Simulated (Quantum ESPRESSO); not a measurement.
# FeAgO2: which magnetic order is lowest, part 2 of 3

Does FeAgO2 prefer parallel or opposed moments, or none?

Quantum ESPRESSO 7.5; LDA with U = 4.5 eV on Fe d (ortho-atomic projectors); plane waves with GBRV 1.5 LDA potentials, no spin-orbit coupling.

So far, absolute magnetization (μB): step 2 (run 1, typed as ferro +) 5.00.

## (3) Run 2 (antiferro q=(1/2,1/2,1/2) +−)

This order needs a doubled cell of 8 atoms. The wavevector q is in fractions of the reciprocal vectors of the crystal's primitive cell, as the cells of these inputs are built from it; moments change sign between cells as cos(2π q·R).

Input file pw.in:

```
&CONTROL
  calculation = 'scf'
  prefix = 'pwscf'
  outdir = './tmp'
  pseudo_dir = './pseudo'
  disk_io = 'nowf'
/
&SYSTEM
  ibrav = 0
  nat = 8
  ntyp = 4
  ecutwfc = 40
  ecutrho = 280
  nbnd = 60
  occupations = 'smearing'
  smearing = 'fd'
  degauss = 0.00367493
  nspin = 2
  starting_magnetization(1) = 0.25
  starting_magnetization(2) = -0.25
  starting_magnetization(3) = 0
  starting_magnetization(4) = 0
/
&ELECTRONS
  conv_thr = 1.6d-08
  electron_maxstep = 150
  mixing_beta = 0.3
/
ATOMIC_SPECIES
Fe1    55.8450 fe_lda_v1.5.uspp.F.UPF
Fe2    55.8450 fe_lda_v1.5.uspp.F.UPF
Ag    107.8682 ag_lda_v1.4.uspp.F.UPF
O      15.9990 o_lda_v1.2.uspp.F.UPF
CELL_PARAMETERS angstrom
   3.0391000000    1.7546252030   12.3933333334
   0.0000000000    1.7546252030   12.3933333334
   1.5195500000   -0.8773126016   12.3933333334
ATOMIC_POSITIONS crystal
Fe1     0.7500000000    0.5000000000    0.5000000000
Fe2     0.2500000000    0.5000000000    0.5000000000
Ag      0.0000000000    0.0000000000    0.0000000000
Ag      0.5000000000    0.0000000000    0.0000000000
O       0.9444000000    0.1112000000    0.1112000000
O       0.4444000000    0.1112000000    0.1112000000
O       0.5556000000    0.8888000000    0.8888000000
O       0.0556000000    0.8888000000    0.8888000000
K_POINTS automatic
4 8 8 0 0 0
HUBBARD {ortho-atomic}
U Fe1-3d 4.5000
U Fe2-3d 4.5000
```

Launch:

```bash
$ OMP_NUM_THREADS=1 mpirun -n 4 pw.x -nk 4 -in pw.in > pw.out
```

Output:

```text
[banner, memory and clock lines left out]
Program PWSCF v.7.5 starts

     Message from routine setup:
     using ibrav=0 with symmetry is DISCOURAGED, use correct ibrav instead

     bravais-lattice index     =            0
     lattice parameter (alat)  =      24.3408  a.u.
     unit-cell volume          =     668.9680 (a.u.)^3
     number of atoms/cell      =            8
     number of atomic types    =            4
     number of electrons       =        94.00
     number of Kohn-Sham states=           60
     kinetic-energy cutoff     =      40.0000  Ry
     charge density cutoff     =     280.0000  Ry
     scf convergence threshold =      1.6E-08
     mixing beta               =       0.3000
     number of iterations used =            8  plain     mixing
     Exchange-correlation= SLA  PZ   NOGX NOGC
                           (   1   1   0   0   0   0   0)
     Hubbard projectors: ortho-atomic
     Hubbard parameters of DFT+U (Dudarev formulation) in eV:
     U(Fe1-3d) =  4.5000
     U(Fe2-3d) =  4.5000

     Internal variables: lda_plus_u =T, lda_plus_u_kind = 0

     Internal variables: orbital_resolved =F, hub_pot_fix =F, apply_U = F

     celldm(1)=  24.340784  celldm(2)=   0.000000  celldm(3)=   0.000000
     celldm(4)=   0.000000  celldm(5)=   0.000000  celldm(6)=   0.000000

     crystal axes: (cart. coord. in units of alat)
               a(1) = (   0.235944   0.136222   0.962171 )
               a(2) = (   0.000000   0.136222   0.962171 )
               a(3) = (   0.117972  -0.068111   0.962171 )

     reciprocal axes: (cart. coord. in units 2 pi/alat)
               b(1) = (  4.238290  2.446978 -0.346439 )
               b(2) = ( -4.238290  2.446978  0.692877 )
               b(3) = ( -0.000000 -4.893956  0.692877 )

     PseudoPot. # 1 for Fe read from file:
     fe_lda_v1.5.uspp.F.UPF
     Pseudo is Ultrasoft + core correction, Zval = 16.0

     PseudoPot. # 2 for Fe read from file:
     fe_lda_v1.5.uspp.F.UPF
     Pseudo is Ultrasoft + core correction, Zval = 16.0

     PseudoPot. # 3 for Ag read from file:
     ag_lda_v1.4.uspp.F.UPF
     Pseudo is Ultrasoft + core correction, Zval = 19.0

     PseudoPot. # 4 for O  read from file:
     o_lda_v1.2.uspp.F.UPF
     Pseudo is Ultrasoft + core correction, Zval =  6.0

     atomic species   valence    mass     pseudopotential
     Fe1              16.00    55.84500     Fe( 1.00)
     Fe2              16.00    55.84500     Fe( 1.00)
     Ag               19.00   107.86820     Ag( 1.00)
     O                 6.00    15.99900     O ( 1.00)

     Starting magnetic structure
     atomic species   magnetization
     Fe1             0.250
     Fe2            -0.250
     Ag              0.000
     O               0.000

     12 Sym. Ops., with inversion, found ( 6 have fractional translation)

   Cartesian axes

     site n.     atom                  positions (alat units)
         1        Fe1    tau(   1) = (   0.2359442   0.1362224   1.6837999  )
         2        Fe2    tau(   2) = (   0.1179721   0.0681112   1.2027142  )
         3        Ag     tau(   3) = (   0.0000000   0.0000000   0.0000000  )
         4        Ag     tau(   4) = (   0.1179721   0.0681112   0.4810857  )
         5        O      tau(   5) = (   0.2359442   0.1362224   1.1226616  )
         6        O      tau(   6) = (   0.1179721   0.0681112   0.6415759  )
         7        O      tau(   7) = (   0.2359442   0.1362224   2.2449383  )
         8        O      tau(   8) = (   0.1179721   0.0681112   1.7638526  )

     number of k points=    35  Fermi-Dirac smearing, width (Ry)=  0.0037
                       cart. coord. in units 2pi/alat
        k(    1) = (   0.0000000   0.0000000   0.0000000), wk =   0.0039062
        k(    2) = (  -0.0000000  -0.6117445   0.0866097), wk =   0.0234375
        k(    3) = (  -0.0000000  -1.2234890   0.1732193), wk =   0.0234375
        k(    4) = (  -0.0000000  -1.8352335   0.2598290), wk =   0.0234375
        k(    5) = (   0.0000000   2.4469781  -0.3464386), wk =   0.0117188
        [... 30 further k-points ...]

     Dense  grid:    53027 G-vectors     FFT dimensions: ( 144, 125, 125)

     Smooth grid:    22859 G-vectors     FFT dimensions: ( 100,  96,  96)

     Check: negative core charge=   -0.000025
     Generating pointlists ...
     new r_m :   0.0652 (alat units)  1.5864 (a.u.) for type    1
     new r_m :   0.0652 (alat units)  1.5864 (a.u.) for type    2
     new r_m :   0.0662 (alat units)  1.6114 (a.u.) for type    3
     new r_m :   0.0652 (alat units)  1.5864 (a.u.) for type    4

     Initial potential from superposition of free atoms

     starting charge      90.9999, renormalised to      94.0000

     STARTING HUBBARD OCCUPATIONS:

     =================== HUBBARD OCCUPATIONS ===================
     ------------------------ ATOM    1 ------------------------
     Tr[ns(  1)] (up, down, total) =   5.00000  0.00000  5.00000
     Atomic magnetic moment for atom   1 =   5.00000
     [... lines left out ...]
     ------------------------ ATOM    2 ------------------------
     Tr[ns(  2)] (up, down, total) =   0.00000  5.00000  5.00000
     Atomic magnetic moment for atom   2 =  -5.00000
     [... lines left out ...]
     Number of occupied Hubbard levels =   10.0000

     Atomic wfc used for Hubbard projectors are orthogonalized

     Starting wfcs are   68 randomized atomic wfcs

     Self-consistent Calculation

     iteration #  1     ecut=    40.00 Ry     beta= 0.30
     Davidson diagonalization with overlap
     ethr =  1.00E-02,  avg # of iterations =  2.3

     =================== HUBBARD OCCUPATIONS ===================
     ------------------------ ATOM    1 ------------------------
     Tr[ns(  1)] (up, down, total) =   4.96129  4.70118  9.66247
     Atomic magnetic moment for atom   1 =   0.26011
     [... lines left out ...]
     ------------------------ ATOM    2 ------------------------
     Tr[ns(  2)] (up, down, total) =   4.70120  4.96132  9.66253
     Atomic magnetic moment for atom   2 =  -0.26012
     [... lines left out ...]
     Number of occupied Hubbard levels =   19.3250

     total energy              =   -1187.24710412 Ry
     estimated scf accuracy    <      79.51176897 Ry

     total magnetization       =     0.00 Bohr mag/cell
     absolute magnetization    =     1.28 Bohr mag/cell

     iteration #  2     ecut=    40.00 Ry     beta= 0.30
     Davidson diagonalization with overlap
     ethr =  1.00E-02,  avg # of iterations =  4.4

     total energy              =   -1212.26906444 Ry
     estimated scf accuracy    <     189.00491007 Ry

     total magnetization       =     0.00 Bohr mag/cell
     absolute magnetization    =     0.30 Bohr mag/cell

     [... further iterations left out ...]

     iteration # 24     ecut=    40.00 Ry     beta= 0.30
     Davidson diagonalization with overlap
     ethr =  1.36E-10,  avg # of iterations =  2.0

     total energy              =   -1220.78731792 Ry
     estimated scf accuracy    <       0.00000003 Ry

     total magnetization       =    -0.00 Bohr mag/cell
     absolute magnetization    =     9.83 Bohr mag/cell

     iteration # 25     ecut=    40.00 Ry     beta= 0.30
     Davidson diagonalization with overlap
     ethr =  2.87E-11,  avg # of iterations =  1.5

     Magnetic moment per site  (integrated on atomic sphere of radius R)
     atom   1 (R=0.065)  charge= 13.0778  magn=  3.9644
     atom   2 (R=0.065)  charge= 13.0778  magn= -3.9644
     atom   3 (R=0.066)  charge= 15.3318  magn= -0.0000
     atom   4 (R=0.066)  charge= 15.3318  magn= -0.0000
     atom   5 (R=0.065)  charge=  5.5543  magn= -0.2805
     atom   6 (R=0.065)  charge=  5.5543  magn=  0.2805
     atom   7 (R=0.065)  charge=  5.5543  magn= -0.2805
     atom   8 (R=0.065)  charge=  5.5543  magn=  0.2805

     End of self-consistent calculation

     =================== HUBBARD OCCUPATIONS ===================
     ------------------------ ATOM    1 ------------------------
     Tr[ns(  1)] (up, down, total) =   4.97784  0.73411  5.71196
     Atomic magnetic moment for atom   1 =   4.24373
     [... lines left out ...]
     ------------------------ ATOM    2 ------------------------
     Tr[ns(  2)] (up, down, total) =   0.73411  4.97784  5.71195
     Atomic magnetic moment for atom   2 =  -4.24374
     [... lines left out ...]
     Number of occupied Hubbard levels =   11.4239

     [... lines left out ...]
     the Fermi energy is    11.7466 ev

!    total energy              =   -1220.78731792 Ry
     estimated scf accuracy    <          1.2E-09 Ry
     smearing contrib. (-TS)   =      -0.00000004 Ry
     internal energy E=F+TS    =   -1220.78731788 Ry

     The total energy is F=E-TS. E is the sum of the following terms:
     one-electron contribution =    -637.39370594 Ry
     hartree contribution      =     360.00413649 Ry
     xc contribution           =    -143.45321816 Ry
     ewald contribution        =    -800.14341368 Ry
     Hubbard energy            =       0.19888342 Ry

     total magnetization       =     0.00 Bohr mag/cell
     absolute magnetization    =     9.83 Bohr mag/cell

     convergence has been achieved in  25 iterations
```

Wall time 16 min (4 MPI ranks of Intel Xeon Platinum 8488C (Sapphire Rapids), shared host); peak memory 1.8 GiB.

Spin moment in the atom's sphere by atom:

| atom | spin moment in the atom's sphere (μB) |
| --- | --- |
| Fe1 | 3.96 |
| Fe2 | -3.96 |
| Ag3 | 0.00 |
| Ag4 | 0.00 |
| O5 | -0.28 |
| O6 | 0.28 |
| O7 | -0.28 |
| O8 | 0.28 |

Numbers from this step:

| Property | Result |
| --- | --- |
| smearing term TS | 5.94e-7 eV |
| magnetization | 0 μB |
| absolute magnetization | 9.832 μB |
| final state | antiferromagnetic |

## (4) Run 3 (antiferro q=(0,0,1/2) +−)

This order needs a doubled cell of 8 atoms.

Input file pw.in:

```
&CONTROL
  calculation = 'scf'
  prefix = 'pwscf'
  outdir = './tmp'
  pseudo_dir = './pseudo'
  disk_io = 'nowf'
/
&SYSTEM
  ibrav = 0
  nat = 8
  ntyp = 4
  ecutwfc = 40
  ecutrho = 280
  nbnd = 60
  occupations = 'smearing'
  smearing = 'fd'
  degauss = 0.00367493
  nspin = 2
  starting_magnetization(1) = 0.25
  starting_magnetization(2) = -0.25
  starting_magnetization(3) = 0
  starting_magnetization(4) = 0
/
&ELECTRONS
  conv_thr = 1.6d-08
  electron_maxstep = 150
  mixing_beta = 0.3
/
ATOMIC_SPECIES
Fe1    55.8450 fe_lda_v1.5.uspp.F.UPF
Fe2    55.8450 fe_lda_v1.5.uspp.F.UPF
Ag    107.8682 ag_lda_v1.4.uspp.F.UPF
O      15.9990 o_lda_v1.2.uspp.F.UPF
CELL_PARAMETERS angstrom
   1.5195500000    0.8773126015    6.1966666667
  -1.5195500000    0.8773126015    6.1966666667
   0.0000000000   -3.5092504062   12.3933333334
ATOMIC_POSITIONS crystal
Fe1     0.5000000000    0.5000000000    0.2500000000
Fe2     0.5000000000    0.5000000000    0.7500000000
Ag      0.0000000000    0.0000000000    0.0000000000
Ag      0.0000000000    0.0000000000    0.5000000000
O       0.1112000000    0.1112000000    0.0556000000
O       0.1112000000    0.1112000000    0.5556000000
O       0.8888000000    0.8888000000    0.4444000000
O       0.8888000000    0.8888000000    0.9444000000
K_POINTS automatic
8 8 4 0 0 0
HUBBARD {ortho-atomic}
U Fe1-3d 4.5000
U Fe2-3d 4.5000
```

Output:

```text
     [... lines left out ...]
Program PWSCF v.7.5 starts
     [... lines left out ...]
     number of atoms/cell      =            8
     [... lines left out ...]
     number of electrons       =        94.00
     number of Kohn-Sham states=           60
     kinetic-energy cutoff     =      40.0000  Ry
     charge density cutoff     =     280.0000  Ry
     scf convergence threshold =      1.6E-08
     [... lines left out ...]
      4 Sym. Ops., with inversion, found ( 2 have fractional translation)
     [... lines left out ...]
     number of k points=    78  Fermi-Dirac smearing, width (Ry)=  0.0037
     [... lines left out ...]
     iteration # 21     ecut=    40.00 Ry     beta= 0.30
     [... lines left out ...]
     Magnetic moment per site  (integrated on atomic sphere of radius R)
     atom   1 (R=0.130)  charge= 13.0798  magn=  3.9435
     atom   2 (R=0.130)  charge= 13.0797  magn= -3.9435
     atom   3 (R=0.132)  charge= 15.3316  magn= -0.0000
     atom   4 (R=0.132)  charge= 15.3316  magn= -0.0000
     atom   5 (R=0.130)  charge=  5.5526  magn=  0.0872
     atom   6 (R=0.130)  charge=  5.5526  magn= -0.0872
     atom   7 (R=0.130)  charge=  5.5526  magn=  0.0872
     atom   8 (R=0.130)  charge=  5.5526  magn= -0.0872
     [... lines left out ...]
     Tr[ns(  1)] (up, down, total) =   4.97213  0.74388  5.71602
     [... lines left out ...]
     Tr[ns(  2)] (up, down, total) =   0.74386  4.97213  5.71600
     [... lines left out ...]
     the Fermi energy is    11.7812 ev
!    total energy              =   -1220.78940738 Ry
     estimated scf accuracy    <       0.00000001 Ry
     smearing contrib. (-TS)   =      -0.00000006 Ry
     [... lines left out ...]
     total magnetization       =     0.00 Bohr mag/cell
     absolute magnetization    =     8.97 Bohr mag/cell
     convergence has been achieved in  21 iterations
```

Run time: 8.2 min. Hardware: 4 MPI ranks; peak memory 1.3 GiB.

Spin moment in the atom's sphere by atom:

| atom | spin moment in the atom's sphere (μB) |
| --- | --- |
| Fe1 | 3.94 |
| Fe2 | -3.94 |
| Ag3 | 0.00 |
| Ag4 | 0.00 |
| O5 | 0.09 |
| O6 | -0.09 |
| O7 | 0.09 |
| O8 | -0.09 |

Numbers from this step:

* smearing term TS: 7.61e-7 eV
* magnetization: 0 μB
* absolute magnetization: 8.967 μB
* final state: antiferromagnetic

[end of part 2 of 3]

[Logs and program files are shortened in this print: banners, set-up blocks, solver, clock and traceback lines can be left out without a mark of their own.]

[Logs are printed without paths, hosts, clocks, repeated set-up lines and the standing remarks that a program may print on its own settings, such as how far it seeks lower states.]

[Hosts, paths, dates, database ids (printed as entryN), source tags and the programs' standing remarks are cut or masked in the printed files.]

[Where a cell is said to come from a database of computed structures, the database is the Materials Project.]
